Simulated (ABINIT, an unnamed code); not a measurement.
# LiNbO3 (R3c): one GW calculation in two programs, part 2 of 3

Aim: repeat a many-body step on LiNbO3 (R3c) in a second program.

ABINIT 10.8.3 and the unnamed code; PBE and many-body steps on it, plane waves. Known limits of the many-body steps: not at the basis limit; no spin-orbit coupling.

So far. Step 3 (Screening, 4×4×4 mesh, 233 bands, screening to 141.5 eV): Local fields lower ε∞ by 11 %. Step 4 (ABINIT, norm-conserving, Godby-Needs plasmon pole): The gap on the mesh goes from 3.62 eV to 5.08 eV, a correction of +1.47 eV.

## 6. ABINIT, norm-conserving, contour deformation

This step: G0W0 on PBE, plane waves, norm-conserving pseudopotentials.

run.abi

```
acell 3*1.0 Angstrom
rprim 
  2.575800000019 1.487138823389 4.623000000000
  -2.575800000018 1.487138823389 4.623000000000
  0.000000000000 -2.974277646779 4.623000000000
ntypat 3
znucl 3 41 8
natom 10
typat 1 1 2 2 3 3 3 3 3 3
xred 
  0.281500000000 0.281500000000 0.281500000000
  0.781500000000 0.781500000000 0.781500000000
  0.000055000000 0.000055000000 0.000055000000
  0.500055000000 0.500055000000 0.500055000000
  0.112310000000 0.358360000000 0.719590000000
  0.719590000000 0.112310000000 0.358360000000
  0.358360000000 0.719590000000 0.112310000000
  0.219590000000 0.858360000000 0.612310000000
  0.858360000000 0.612310000000 0.219590000000
  0.612310000000 0.219590000000 0.858360000000
pp_dirpath "pseudos"
pseudos "Li.upf, Nb.upf, O.upf"
ecut 37
ngkpt 4 4 4
nshiftk 1
shiftk 0 0 0
kptopt 1
chksymbreak 0
istwfk *1
occopt 1
irdwfk 1
optdriver 4
nband 233
gwcalctyp 2
ecutsigx 37
symsigma 1
nkptgw 2
kptgw 
  0.0000000000 0.0000000000 0.0000000000
  0.5000000000 0.2500000000 0.0000000000
bdgw 
  33 36
  33 36
ecuteps 5.2
irdscr 1
gwmem 01
indata_prefix "in"
outdata_prefix "out"
tmpdata_prefix "tmp"
```

Command:

```console
$ OMP_NUM_THREADS=1 mpirun -n 16 abinit run.abi > log
```

Numbers of over 12 decimals in the logs are rounded to 6 here.

Output:

```text
.Version 10.8.3 of ABINIT. v10.8.2 released Aug 2026.

 Symmetries : space group R3 c (#161); Bravais hR (rhombohedral)
[... echo of the input left out ...]
== DATASET  1 ==================================================================
-   mpi_nproc: 16, omp_nthreads: 1 (-1 if OMP is not activated)

--- !DatasetInfo
iteration_state: {dtset: 1, }
dimensions: {natom: 10, nkpt: 13, mband: 233, nsppol: 1, nspinor: 1, nspden: 1, mpw: 7739, }
cutoff_energies: {ecut:  37.0, pawecutdg:  -1.0, }
electrons: {nelect:   6.80000000E+01, charge:   0.00000000E+00, occopt:   1.00000000E+00, tsmear:   1.00000000E-02, }

 SIGMA: Calculation of the GW corrections

 Based on a program developped by R.W. Godby, V. Olevano, G. Onida, and L. Reining.
 Incorporated in ABINIT by V. Olevano, G.-M. Rignanese, and M. Torrent.
.Using double precision arithmetic ; gwpc =  8

[... cell and pseudopotentials left out ...]
--------------------------------------------------------------------------------

 ==== K-mesh for the wavefunctions ====
 Number of points in the irreducible wedge :    13
[... list of points left out ...]
 Together with  6 symmetry operations and time-reversal symmetry
 yields    64 points in the full Brillouin Zone.

 ==== Q-mesh for screening function ====
 Number of points in the irreducible wedge :    13
[... list of points left out ...]
 Together with  6 symmetry operations and time-reversal symmetry
 yields    64 points in the full Brillouin Zone.

 vcoul_init : cutoff-mode = AUXILIARY_FUNCTION
 q-points for optical limit:   1
     1)      0.000010    0.000020    0.000030
 setmesh: FFT mesh size selected  =    60x   60x   60
          total number of points  =       216000

 Number of electrons calculated from density =   68.0000; Expected =   68.0000
[...]
number of omega for Sigma on real axis              0
 max omega for Sigma on real axis  [eV]           0.00
 zcut for avoiding poles [eV]                     0.10

 EPSILON^-1 parameters (SCR file):
 dimension of the eps^-1 matrix on file            405
 dimension of the eps^-1 matrix used               405
 number of plane-waves for wavefunctions          7739
 number of bands                                   233
 number of q-points in IBZ                          13
 number of frequencies                              24
 number of real frequencies                         16
 number of imag frequencies                          8

 matrix elements of self-energy operator (all in [eV])

 Perturbative Calculation

--- !SelfEnergy_ee
iteration_state: {dtset: 1, }
kpoint     : [   0.000,    0.000,    0.000, ]
spin       : 1
KS_gap     :    3.618
QP_gap     :    5.068
Delta_QP_KS:    1.449
data: !SigmaeeData |
     Band     E0 <VxcDFT>   SigX SigC(E0)      Z dSigC/dE  Sig(E)    E-E0       E
       33   4.475 -19.865 -24.865   4.649   0.729  -0.371 -20.121  -0.256   4.219
       33   0.000   0.000   0.000   0.000   0.000   0.000   0.000   0.000   0.000
       34   4.475 -19.865 -24.865   4.649   0.729  -0.371 -20.121  -0.256   4.219
[...]
--- !SelfEnergy_ee
iteration_state: {dtset: 1, }
kpoint     : [   0.500,    0.250,    0.000, ]
spin       : 1
KS_gap     :    3.727
QP_gap     :    5.198
Delta_QP_KS:    1.472
data: !SigmaeeData |
     Band     E0 <VxcDFT>   SigX SigC(E0)      Z dSigC/dE  Sig(E)    E-E0       E
[...]
36   8.569 -17.473 -11.697  -4.185   0.764  -0.309 -16.257   1.215   9.784
       36   0.000   0.000   0.000   0.001   0.000   0.000   0.001   0.001   0.001

== END DATASET(S) ==============================================================
================================================================================

 -outvars: echo values of variables after computation  --------
           etotal      0.0000000000E+00
            nband         233
             nkpt          13
          spgroup         161
 [... the other variables as echoed above ...]

 Calculation completed.
```

This step gave:

```yaml
g0w0_gap_on_the_points_computed: 5.061 eV
starting_gap_on_the_mesh: 3.616 eV
k_of_the_valence_top: 0, 0, 0
k_of_the_conduction_bottom: 0.5, 0.25, 0
z_at_the_valence_top: 0.729
z_at_the_conduction_bottom: 0.774
least_direct_g0w0_gap_on_the_computed_points: 5.068 eV
```

Against G0W0 in ABINIT (4×4×4 mesh, 233 bands, screening to 141.5 eV, Godby-Needs plasmon pole), the gap moves by −0.020 eV.

## 7. The unnamed code, norm-conserving, Godby-Needs plasmon pole

This step: unnamed code; G0W0 on PBE, plane waves, norm-conserving pseudopotentials.

G0W0 replaces the xc potential by the self-energy, built once from these orbitals. Only a window of levels is corrected, while the sums run over the empty bands that the input names.

input.yaml

```yaml
crystal:
  lattice:
    - [2.5758, 1.4871388234, 4.623]
    - [-2.5758, 1.4871388234, 4.623]
    - [0.0, -2.9742776468, 4.623]
  atoms:
    - { symbol: Li, position: [0.2815, 0.2815, 0.2815] }
    - { symbol: Li, position: [0.7815, 0.7815, 0.7815] }
    - { symbol: Nb, position: [5.5e-05, 5.5e-05, 5.5e-05] }
    - { symbol: Nb, position: [0.500055, 0.500055, 0.500055] }
    - { symbol: O, position: [0.11231, 0.35836, 0.71959] }
    - { symbol: O, position: [0.71959, 0.11231, 0.35836] }
    - { symbol: O, position: [0.35836, 0.71959, 0.11231] }
    - { symbol: O, position: [0.21959, 0.85836, 0.61231] }
    - { symbol: O, position: [0.85836, 0.61231, 0.21959] }
    - { symbol: O, position: [0.61231, 0.21959, 0.85836] }
kpoints:
  mp_grid: { grid: [4, 4, 4] }
hamiltonian:
  xc: pbe
  pseudopotentials: { kind: nc, accuracy: standard }
scf:
  occupations: { method: fixed }
gw:
  n_empty_bands: 199
  ecut_chi: 141.5
  qp_bands: [v2, c2]
  qp_kpoints: [[0.0, 0.0, 0.0], [0.5, 0.25, 0.0]]
  screening: { model: godby_needs }
  pair_densities: pseudo
  plasmon_pole_fit_frequency: 29.7059
basis:
  ecutwfc: 1006.82
```

Command:

```console
$ dft run input.yaml --threads 16 --pin off --max-ram 29491MiB --backend cpu --events-out ev --progress --plain --runs-dir out
```

Output:

```text
Warning: basis.ecutwfc = 1006.82 eV is below the records' recommended 1142.878222 eV, and the density's cutoff is lower with it unless basis.ecutrho_ratio is high enough to keep the records' density cutoff: compare with a run at a higher cutoff
Engine: dft, aarch64-unknown-linux-gnu
Pseudopotentials: kind: nc
Pseudopotential: Li, nc, valence charge 3, recommended cutoff 1006.821291 eV (normal), Li.nc.paw (PseudoDojo's, or run here from an input of PseudoDojo's; its table is named by hamiltonian.pseudopotentials.accuracy)
Pseudopotential: Nb, nc, valence charge 13, recommended cutoff 1115.666836 eV (normal), Nb.nc.paw (PseudoDojo's, or run here from an input of PseudoDojo's; its table is named by hamiltonian.pseudopotentials.accuracy)
Pseudopotential: O, nc, valence charge 6, recommended cutoff 1142.878222 eV (normal), O.nc.paw (PseudoDojo's, or run here from an input of PseudoDojo's; its table is named by hamiltonian.pseudopotentials.accuracy)
Functional definition: PBE
  parameter kappa = 0.804
  parameter beta = 0.066725
  exchange = pbe_x(kappa = kappa, mu = beta*pi^2/3)
  correlation = pbe_c(beta = beta)
Crystal: 10 atoms, lattice volume = 106.252 Å³
Basis set: ecut = 1006.82 eV, 7739 PW (Γ)
Bands: 44, of which v1, the nominal top of the filled ones, is band 34 counted from 1 (33 counted from 0)
Symmetry: 6 space group operations
Space group: R3c (ITA 161), of the structure as read, at distance tolerance 4.7e-5 Å
k-points: 13 of 64 (time reversal used)
Non-local potential: Li, projectors of the file, l = 0: 2, l = 1: 2
Non-local potential: Nb, projectors of the file, l = 0: 2, l = 1: 2, l = 2: 2
Non-local potential: O, projectors of the file, l = 0: 2, l = 1: 2, l = 2: 1
Initial density: superposition of atomic densities (chi_scale 0.1, normalization cell, long waves kept (reshape's long-wave potential 0.00 eV rms))
Initial wavefunctions: pseudopotential atomic-orbital guess
Functional: x = pbe(κ = 0.804, μ = 0.219515), c = pbe(β = 0.066725)
SCF iter   1: F=—  HF=-6496.836124 eV  |F-HF|=—  |Δ(HF+E_count)|=         —  Δρ=9.71e-2  dr2=1.01e1  ethr=3.10e-3  ⟨swp⟩=5.6  Hψ=2278  notcnv=0  defer=97
preconditioner: auto → Resta (q_TF=auto, 2.533 Å⁻¹)  ε∞=4.9  [insulator: Δε(μ)=5.029 eV  Ē_g=12.677 eV  n_scr=26 (ndim 8)  ℏωp=25.0 eV  f_vac=0.000  ε∞_Penn≈4.9]
SCF iter   2: F=—  HF=-6494.680863 eV  |F-HF|=—  |Δ(HF+E_count)|=    2.16e0  Δρ=4.53e-2  dr2=8.65e-1  ethr=3.10e-3  ⟨swp⟩=3.0  Hψ=1096  notcnv=0  defer=94
SCF iter   3: F=—  HF=-6494.597602 eV  |F-HF|=—  |Δ(HF+E_count)|=   8.33e-2  Δρ=2.10e-2  dr2=2.81e-1  ethr=1.27e-3  ⟨swp⟩=2.3  Hψ=795  notcnv=0  defer=104
SCF iter   4: F=—  HF=-6494.600119 eV  |F-HF|=—  |Δ(HF+E_count)|=   2.52e-3  Δρ=9.27e-3  dr2=4.95e-2  ethr=4.13e-4  ⟨swp⟩=2.0  Hψ=549  notcnv=0  defer=104
SCF iter   5: F=—  HF=-6494.603328 eV  |F-HF|=—  |Δ(HF+E_count)|=   3.21e-3  Δρ=1.59e-3  dr2=2.40e-3  ethr=7.27e-5  ⟨swp⟩=2.2  Hψ=882  notcnv=0  defer=104
SCF iter   6: F=—  HF=-6494.603977 eV  |F-HF|=—  |Δ(HF+E_count)|=   6.49e-4  Δρ=2.84e-4  dr2=7.36e-5  ethr=3.53e-6  ⟨swp⟩=2.3  Hψ=943  notcnv=0  defer=104
SCF iter   7: F=—  HF=-6494.604013 eV  |F-HF|=—  |Δ(HF+E_count)|=   3.58e-5  Δρ=6.82e-5  dr2=3.19e-6  ethr=1.08e-7  ⟨swp⟩=2.3  Hψ=921  notcnv=0  defer=64
SCF iter   8: F=—  HF=-6494.604017 eV  |F-HF|=—  |Δ(HF+E_count)|=   4.01e-6  Δρ=1.41e-5  dr2=1.55e-7  ethr=4.69e-9  ⟨swp⟩=2.2  Hψ=894  notcnv=0  defer=67
SCF iter   9: F=-6494.604017 eV  HF=-6494.604017 eV  |F-HF|=2.58e-9  |Δ(HF+E_count)|=   2.03e-7  Δρ=4.51e-6  dr2=1.24e-8  ethr=1.47e-10  ⟨swp⟩=12.0  Hψ=2579  notcnv=0
SCF 1 converged in 9 iterations: F = -6494.604017 eV  dr2 = 1.24e-8
NSCF: frozen V_eff on 13 k-points
G₀W₀ screening: q 1/13
[... further progress lines ...]
NSCF: frozen V_eff on 1 k-points
NSCF: frozen V_eff on 1 k-points
[...]
SCF converged after 9 iterations
Free energy (F): -6494.604017 eV
Harris-Foulkes:  -6494.604017 eV  (|F-HF|=2.58e-9)
Internal energy: -6494.604017 eV  (E = F + TS)
E sigma→0 (E₀):  -6494.604017 eV
Fermi energy:    7.286179 eV
--- Per-component energies (eV) ---
  E_band       = -519.836260
  E_kinetic    = 3069.317127
  E_local      = -4794.124552  (includes V_loc(G=0)·N_el)
  E_nonlocal   = -243.186555
  E_hartree    = 1434.640601
  E_xc         = -1487.336309
  E_vxc        = -1421.127435  (∫ρ·V_xc dr)
  E_ewald      = -4473.914330
  E_smearing   = -0.000000  (= −TS)
  E_closure    = 0.000000  (closes the sum)
  Σ components = -6494.604017   (vs F -6494.604017, Δ=0.00e0)
--- Band table (eV; the first three rows and the last of 13) ---
  k-point 0: bands = [... 30 lower, 6.5995, 6.8130, 7.2862, 7.2862, 10.9044, 10.9044, 11.3718, 12.4827, ... 6 higher]
  k-point 1: bands = [... 30 lower, 6.8220, 6.8881, 7.0867, 7.2110, 10.9531, 11.0677, 11.5070, 12.2145, ... 6 higher]
  k-point 2: bands = [... 30 lower, 6.9958, 6.9958, 7.0727, 7.0727, 11.2093, 11.2093, 12.0317, 12.0317, ... 6 higher]
  k-point 12: bands = [... 30 lower, 6.9760, 6.9760, 6.9760, 6.9760, 11.9568, 11.9568, 12.1537, 12.1537, ... 6 higher]
--- G₀W₀: ω_p = 29.7059 eV, 64 q-points, 199 empty bands' worth ---
  eigenvalues of the whole cell's RPA ε∞ on this k-mesh (on a slab, of 1 + 4πα/V) = 4.9226, 5.1384, 5.1384; static W/v taken at q = 0 is 0.197268
  GN-PPA: 3867560/10571503 pairs with Re ω̃² < 0 across q-mesh
  bands read: the sum over 233 bands ends inside a degenerate multiplet in 4 slots, whose members it reads at an even weight; the widest, k=12: bands 231 to 234 (counted from 1) at 3/4 each
    ik  band        ε_KS         Σx   Σc(E_QP)       V_xc       Z   E_QP_lin       E_QP  E_QP is
     0    33      7.2862   -24.9628     4.8234   -19.8653  0.7735     7.0117     7.0121  root
     0    34      7.2862   -24.9628     4.8234   -19.8653  0.7735     7.0117     7.0121  root
     0    35     10.9044   -11.3824    -4.5195   -17.1144  0.8094    12.1237    12.1169  root
     0    36     10.9044   -11.3824    -4.5195   -17.1144  0.8094    12.1237    12.1169  root
     4    33      6.9836   -24.7669     4.7521   -19.6923  0.7755     6.6605     6.6611  root
     4    34      7.1756   -24.9195     4.8564   -19.7556  0.7737     6.8675     6.8681  root
     4    35     10.9020   -11.2848    -4.5706   -17.0561  0.8104    12.1094    12.1028  root
     4    36     11.3795   -11.6977    -4.5179   -17.4726  0.8052    12.6436    12.6365  root
```

It took 60 s on 16 threads; peak memory 5.5 GiB; 15 min of CPU time.

Numbers from this step:

```
G0W0 gap on the points computed : 5.091 eV
starting gap on the mesh        : 3.616 eV
Z at the valence top            : 0.7735
Z at the conduction bottom      : 0.8104
k of the valence top            : 0, 0, 0
k of the conduction bottom      : 0, 0.25, -0.5
gap by the linearised equation  : 5.098 eV
```

Against G0W0 in ABINIT (4×4×4 mesh, 233 bands, screening to 141.5 eV, Godby-Needs plasmon pole), the gap moves by +0.010 eV.

(Continued in part 3 of 3.)

[Paths, hosts, dates, memory and timing lines, banners, echoed tables and standing remarks are left out of the program output.]

[Logs are printed without paths, hosts, clocks, repeated set-up lines and the standing remarks that a program may print on its own settings, such as how far it seeks lower states.]

[Runs of the session that timed out or met a known fault of the program may be left out.]

[Hosts, paths, dates, database ids (printed as entryN), source tags and the programs' standing remarks are cut or masked in the printed files.]

[G0W0 gaps are taken among the corrected bands and points alone; a level outside them can change the order at an edge.]

[Where the unnamed code stands beside ABINIT at settings called matched, ABINIT's density can come from a denser mesh and the files from another edition; pairs whose starting gaps differed by over 0.03 eV were left out, so agreement reads better than it is.]
